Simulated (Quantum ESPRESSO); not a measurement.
# ScS (Fm-3m): functionals and potentials for phonons, part 3 of 3

Aim: how far do the phonons of ScS (Fm-3m) hang on the functional and the potentials?

Quantum ESPRESSO 7.5; DFT LDA, scalar-relativistic, plane waves, PseudoDojo norm-conserving pseudopotentials.

So far, highest optical zone-centre mode (no LO-TO term) (cm⁻¹): step 6 (zone-centre analysis) 339; step 10 (PBE PseudoDojo norm-conserving, cell volume +7.2 %) 304.

The database entry behind the starting cell differs from later determinations by our own check (about 0.5 % short, Sc-poor sample), so it need not match the best structure at ambient conditions.

**12. Relaxing the cell and atoms, PBEsol, PseudoDojo NC**

The potential files change with the level, under the same file names as before.

This step: DFT PBEsol, scalar-relativistic, plane waves, PseudoDojo norm-conserving pseudopotentials (Quantum ESPRESSO 7.5).

Input file relax.in:

```
 &control
    calculation='vc-relax',
    prefix='x',
    outdir='./tmp',
    pseudo_dir='./pseudo',
    tprnfor=.true.,
    tstress=.true.,
    forc_conv_thr=2.0d-05,
    etot_conv_thr=1.0d-07,
    nstep=40,
 /
 &system
    ibrav=0,
    nat=2,
    ntyp=2,
    ecutwfc=94,
    occupations='smearing',
    smearing='mv',
    degauss=0.02,
 /
 &electrons
    conv_thr=1.0d-11,
    mixing_beta=0.7,
    electron_maxstep=100,
 /
 &ions
 /
 &cell
    press_conv_thr=0.2,
 /
ATOMIC_SPECIES
 Sc     44.9559  Sc.upf
 S      32.0600  S.upf
CELL_PARAMETERS angstrom
     0.000000000    2.548698469    2.548698469
     2.548698469    0.000000000    2.548698469
     2.548698469    2.548698469    0.000000000
ATOMIC_POSITIONS crystal
 Sc     0.500000000   0.500000000   0.500000000
 S      0.000000000   0.000000000   0.000000000
K_POINTS automatic
 12 12 12 0 0 0
```

On the command line:

```bash
$ OMP_NUM_THREADS=1 mpirun -n 4 pw.x -nk 4 -in relax.in > relax.out
```

The program printed:

```text
[banners, grids, parts of the stress and lines that vanish by symmetry left out]
[banner, memory and clock lines left out]
Program PWSCF v.7.5

[...]
kinetic-energy cutoff     =      94.0000  Ry
     charge density cutoff     =     376.0000  Ry
     scf convergence threshold =      1.0E-11
[...]
energy convergence thresh.=      1.0E-07
     force convergence thresh. =      2.0E-05
     press convergence thresh. =      2.0E-01
     Exchange-correlation= PBESOL
                           (   1   4  10   8   0   0   0)
[...]
48 Sym. Ops., with inversion, found
[...]
number of k points=    72  Marzari-Vanderbilt smearing, width (Ry)=  0.0200
[...]
End of self-consistent calculation
[...]
the Fermi energy is    12.9212 ev
!    total energy              =    -118.98108707 Ry
[...]
Exchange-correlation= PBESOL
                           (   1   4  10   8   0   0   0)
[...]
48 Sym. Ops., with inversion, found
[...]
number of k points=    72  Marzari-Vanderbilt smearing, width (Ry)=  0.0200
[...]
c_bands:  1 eigenvalues not converged
     c_bands:  1 eigenvalues not converged
     c_bands:  1 eigenvalues not converged
     c_bands:  2 eigenvalues not converged
[...]
End of self-consistent calculation
[...]
the Fermi energy is    12.5251 ev
!    total energy              =    -118.98180213 Ry
[...]
convergence has been achieved in  11 iterations
[...]
atom    1 type  1   force =     0.00000000   -0.00000000   -0.00000000
     atom    2 type  2   force =    -0.00000000    0.00000000   -0.00000000
     Total force =     0.000000     Total SCF correction =     0.000000
[...]
total   stress  (Ry/bohr**3)                   (kbar)     P=        0.00
[...]
XML data file, charge density, pseudopotentials, collected wavefunctions
```

It took 92 s on 4 MPI ranks of Intel Xeon at 2.70GHz, shared host; 6.1 min of CPU time.

Step by step:

```tsv
step	energy less that of the first step (eV)	largest force (eV/Å)	pressure (GPa)	volume (Å³)
1	0.0000	0.0000	3.33	33.11
2	-0.0081	0.0000	1.30	33.68
3	-0.0097	0.0000	0.06	34.05
4	-0.0097	0.0000	0.00	34.07
5	-0.0097	0.0000	0.00	34.07
6	-0.0097	0.0000	0.00	34.07
```

```tsv
conventional cell, symmetrised	before	after	change
a (Å)	5.097	5.146	+1.0 %
b (Å)	5.097	5.146	+1.0 %
c (Å)	5.097	5.146	+1.0 %
volume (Å³/atom)	16.56	17.03	+2.9 %
```

The relaxed structure:

```cif
data_structure
_symmetry_space_group_name_H-M 'P 1'
_symmetry_Int_Tables_number 1
_cell_length_a 3.6388
_cell_length_b 3.6388
_cell_length_c 3.6388
_cell_angle_alpha 60.000
_cell_angle_beta 60.000
_cell_angle_gamma 60.000
_cell_volume 34.07
loop_
_atom_site_label
_atom_site_type_symbol
_atom_site_fract_x
_atom_site_fract_y
_atom_site_fract_z
_atom_site_occupancy
Sc1 Sc 0.50000 0.50000 0.50000 1
S2 S 0.00000 0.00000 0.00000 1
```

Numbers from this step:

| Quantity | Value |
| --- | --- |
| volume per atom | 17.03 Å³ |
| pressure | 0 GPa |

The volume changes by +2.9 % from the cell with which this run began.

**13. Ground state, PBEsol, PseudoDojo NC**

Input file scf.in:

```
 &control
    calculation='scf',
    prefix='x',
    outdir='./tmp',
    pseudo_dir='./pseudo',
    tprnfor=.true.,
    tstress=.true.,
 /
 &system
    ibrav=0,
    nat=2,
    ntyp=2,
    ecutwfc=78.0,
    occupations='smearing',
    smearing='mv',
    degauss=0.02,
 /
 &electrons
    conv_thr=1.0d-12,
    mixing_beta=0.7,
    electron_maxstep=100,
 /
ATOMIC_SPECIES
 Sc     44.9559  Sc.upf
 S      32.0600  S.upf
CELL_PARAMETERS angstrom
     0.000000000    2.573008787    2.573008787
     2.573008787    0.000000000    2.573008787
     2.573008787    2.573008787    0.000000000
ATOMIC_POSITIONS crystal
 Sc     0.500000000   0.500000000   0.500000000
 S      0.000000000   0.000000000   0.000000000
K_POINTS automatic
 12 12 12 0 0 0
```

On the command line:

```bash
$ OMP_NUM_THREADS=1 mpirun -n 4 pw.x -nk 4 -in scf.in > scf.out
```

The program printed:

```text
[banners, grids, parts of the stress and lines that vanish by symmetry left out]
[banner, memory and clock lines left out]
Program PWSCF v.7.5

[...]
kinetic-energy cutoff     =      78.0000  Ry
     charge density cutoff     =     312.0000  Ry
     scf convergence threshold =      1.0E-12
[...]
Exchange-correlation= PBESOL
                           (   1   4  10   8   0   0   0)
[...]
48 Sym. Ops., with inversion, found
[...]
number of k points=    72  Marzari-Vanderbilt smearing, width (Ry)=  0.0200
[...]
End of self-consistent calculation
[...]
the Fermi energy is    12.5251 ev
!    total energy              =    -118.98177141 Ry
[...]
convergence has been achieved in   9 iterations
[...]
atom    1 type  1   force =     0.00000000    0.00000000    0.00000000
     atom    2 type  2   force =     0.00000000   -0.00000000    0.00000000
     Total force =     0.000000     Total SCF correction =     0.000000
[...]
total   stress  (Ry/bohr**3)                   (kbar)     P=       -0.20
[...]
XML data file, charge density, pseudopotentials, collected wavefunctions
```

The job ended after 12 s (4 MPI ranks).

Read from the output:

* pressure: -0.02 GPa

**14. Linear response at Γ, PBEsol, PseudoDojo NC**

It starts from a fresh copy of the ground state of step 13.

Input file ph.in:

```
phonons
 &inputph
    prefix='x',
    outdir='./tmp',
    fildyn='g.dyn',
    tr2_ph=1.0d-18,
    alpha_mix(1)=0.4,
    nmix_ph=8,
 /
0.000000000000 0.000000000000 0.000000000000
```

On the command line:

```bash
$ OMP_NUM_THREADS=1 mpirun -n 4 ph.x -nk 4 -in ph.in > ph.out
```

The program printed:

```text
[banners, grids, parts of the stress and lines that vanish by symmetry left out]
[banner, memory and clock lines left out]
Program PHONON v.7.5

[...]
Exchange-correlation= PBESOL
                           (   1   4  10   8   0   0   0)
[...]
kinetic-energy cut-off    =      78.0000  Ry
     charge density cut-off    =     312.0000  Ry
     convergence threshold     =      1.0E-18
[...]
Exchange-correlation= PBESOL
                           (   1   4  10   8   0   0   0)
[...]
q = (   0.0000000   0.0000000   0.0000000 )
     49 Sym.Ops. (with q -> -q+G )
     G cutoff =  373.6845  (  21547 G-vectors)     FFT grid: ( 40, 40, 40)
     number of k points=    72  Marzari-Vanderbilt smearing, width (Ry)=  0.0200
[...]
Mode symmetry, O_h (m-3m)  point group:
[...]
Representation #   1 modes #   1   2   3
[...]
End of self-consistent calculation
     Convergence has been achieved
     Representation #   2 modes #   4   5   6
[...]
End of self-consistent calculation
     Convergence has been achieved
[...]
q = (    0.000000000   0.000000000   0.000000000 )
[...]
freq (    1) =      -0.630260 [THz] =     -21.023200 [cm-1]
     freq (    2) =      -0.630260 [THz] =     -21.023200 [cm-1]
     freq (    3) =      -0.630260 [THz] =     -21.023200 [cm-1]
     freq (    4) =       9.756903 [THz] =     325.455236 [cm-1]
     freq (    5) =       9.756903 [THz] =     325.455236 [cm-1]
     freq (    6) =       9.756903 [THz] =     325.455236 [cm-1]
[...]
Mode symmetry, O_h (m-3m)  point group:
     freq (   1-   3) =        -21.0  [cm-1]   --> T_1u G_15  G_4- I
     freq (   4-   6) =        325.5  [cm-1]   --> T_1u G_15  G_4- I
```

It took 2.8 min on 4 MPI ranks.

This step gave:

| Item | Value |
| --- | --- |
| largest acoustic frequency at the zone centre before the sum rule | -21.02 cm⁻¹ |
| highest optical zone-centre mode (no LO-TO term) | 325.5 cm⁻¹ |
| lowest optical zone-centre mode | 325.5 cm⁻¹ |

The acoustic modes at Γ come out as far as 21.0 cm⁻¹ from zero, where they should vanish, a sizeable error of basis and grid or of the response kernel of this functional.

**15. Zone-centre analysis, PBEsol, PseudoDojo NC**

Input file dynmat.in:

```
 &input
    fildyn='g.dyn',
    asr='simple',
    fileig='dynmat.eig',
 /
```

On the command line:

```bash
$ dynmat.x -in dynmat.in > dynmat.out
```

The program printed:

```text
[banner, memory and clock lines left out]
Program DYNMAT v.7.5

     Reading Dynamical Matrix from file g.dyn
     ...Force constants read
     ...epsilon and Z* not read (not found on file)
     A direction for q was not specified:TO-LO splitting will be absent

     Polarizability (A^3 units)
     multiply by 1.000000 for Clausius-Mossotti correction
         0.000000    0.000000    0.000000
         0.000000    0.000000    0.000000
         0.000000    0.000000    0.000000

     IR activities are in (D/A)^2/amu units

# mode   [cm-1]    [THz]      IR
    1      0.00    0.0000    0.0000
    2      0.00    0.0000    0.0000
    3      0.00    0.0000    0.0000
    4    325.96    9.7722    0.0000
    5    325.96    9.7722    0.0000
    6    325.96    9.7722    0.0000
```

It took 0.66 s on 1 thread.

Read from the output:

- highest optical zone-centre mode (no LO-TO term): 326.0 cm⁻¹
- lowest optical zone-centre mode: 326.0 cm⁻¹

Unit eigenvectors of the mass-weighted matrix after the sum rule; no LO-TO term. Modes at Γ, with each element's share of the kinetic energy:

```tsv
mode	frequency (cm⁻¹)	symmetry	Sc %	S %
1	0.0	acoustic	58	42
2	0.0	acoustic	58	42
3	0.0	acoustic	58	42
4	326.0	T1u	42	58
5	326.0	T1u	42	58
6	326.0	T1u	42	58
```

With PBEsol and PseudoDojo NC the highest optical mode lies at 326 cm⁻¹, -3.8 % from the first level, in a cell 2.9 % larger.

**16. A frozen mode, PBEsol, PseudoDojo NC**

The atoms are moved along one mode, by 0.015 Å at most in any Cartesian component, and the restoring forces give its frequency without the response code: a check of the response kernel of this functional.

Input file frozen.in:

```
 &control
    calculation='scf',
    prefix='x',
    outdir='./tmp',
    pseudo_dir='./pseudo',
    tprnfor=.true.,
 /
 &system
    ibrav=0,
    nat=2,
    ntyp=2,
    ecutwfc=78.0,
    occupations='smearing',
    smearing='mv',
    degauss=0.02,
 /
 &electrons
    conv_thr=1.0d-11,
    mixing_beta=0.7,
    electron_maxstep=100,
 /
ATOMIC_SPECIES
 Sc     44.9559  Sc.upf
 S      32.0600  S.upf
CELL_PARAMETERS angstrom
     0.000000000    2.573008787    2.573008787
     2.573008787    0.000000000    2.573008787
     2.573008787    2.573008787    0.000000000
ATOMIC_POSITIONS crystal
 Sc     0.502078784   0.497921216   0.497921216
 S     -0.002914875   0.002914875   0.002914875
K_POINTS automatic
 12 12 12 0 0 0
```

On the command line:

```bash
$ OMP_NUM_THREADS=1 mpirun -n 4 pw.x -nk 4 -in frozen.in > frozen.out
```

The program printed:

```text
[banners, grids, parts of the stress and lines that vanish by symmetry left out]
[banner, memory and clock lines left out]
Program PWSCF v.7.5

[...]
kinetic-energy cutoff     =      78.0000  Ry
     charge density cutoff     =     312.0000  Ry
     scf convergence threshold =      1.0E-11
[...]
Exchange-correlation= PBESOL
                           (   1   4  10   8   0   0   0)
[...]
8 Sym. Ops. (no inversion) found
[...]
number of k points=   163  Marzari-Vanderbilt smearing, width (Ry)=  0.0200
[...]
End of self-consistent calculation
[...]
the Fermi energy is    12.5242 ev
!    total energy              =    -118.98159376 Ry
[...]
convergence has been achieved in  10 iterations
[...]
atom    1 type  1   force =     0.00732480    0.00000000   -0.00000000
     atom    2 type  2   force =    -0.00732480   -0.00000000    0.00000000
     Total force =     0.010359     Total SCF correction =     0.000001

     XML data file, charge density, pseudopotentials, collected wavefunctions
```

Elapsed: 28 s, on 4 MPI ranks.

Numbers from this step:

| Quantity | Value |
| --- | --- |
| frequency from the forces | 326.3 cm⁻¹ |
| frequency from linear response | 326 cm⁻¹ |

The forces give 326.3 cm⁻¹ against 326.0 cm⁻¹ from linear response after the sum rule and 325.5 cm⁻¹ before it.

**17. The ladder**

Simple sum rule. Levels:

```tsv
functional	potentials	ecutwfc (Ry)	k mesh	volume (Å³/atom)	pressure (GPa)	gap (eV)	optical mode 1 (cm⁻¹)	optical mode 2 (cm⁻¹)	optical mode 3 (cm⁻¹)	mean ε∞	CPU time (s)
LDA	PseudoDojo norm-conserving	78	12x12x12	16.56	-0.03	0	338.7	338.7	338.7	–	721.6
PBE	PseudoDojo norm-conserving	78	12x12x12	17.75	-0.02	0	303.8	303.8	303.8	–	731.5
PBEsol	PseudoDojo norm-conserving	78	12x12x12	17.03	-0.02	0	326	326	326	–	724.6
```

**18. Outcome**

```json
{
  "space group after relaxation": "Fm-3m",
  "volume per atom": "16.6 Å³",
  "highest optical zone-centre mode (no LO-TO term)": "338.7 cm⁻¹",
  "imaginary optical modes at the zone centre, first level (no q mesh in this session)": "none",
  "highest listed optical mode, LDA with PseudoDojo NC": "338.7 cm⁻¹",
  "highest listed optical mode, PBE with PseudoDojo NC": "303.8 cm⁻¹",
  "highest listed optical mode, PBEsol with PseudoDojo NC": "326.0 cm⁻¹"
}
```

Counted from their means, the levels span 6.9 % in volume and 10.8 % in the highest listed mode. Levels with a larger cell give a softer mode. At the LDA level the optical modes of ScS (Fm-3m) at the zone centre lie at 339 cm⁻¹. These are harmonic frequencies at zero temperature: anharmonic shifts and linewidths and thermal expansion are left out. In a metal the frequencies hang on the k mesh and the smearing, most of all near Kohn anomalies. The runs are without spin polarisation, although the cell has an odd electron count or an open d or f shell, so a magnetic state was not tested.

[Host names and launcher messages were left out of these logs when they were recorded.]

[Logs are printed without paths, hosts, clocks, repeated set-up lines and the standing remarks that a program may print on its own settings, such as how far it seeks lower states.]

[Hosts, paths, dates, database ids (printed as entryN), source tags and the programs' standing remarks are cut or masked in the printed files.]
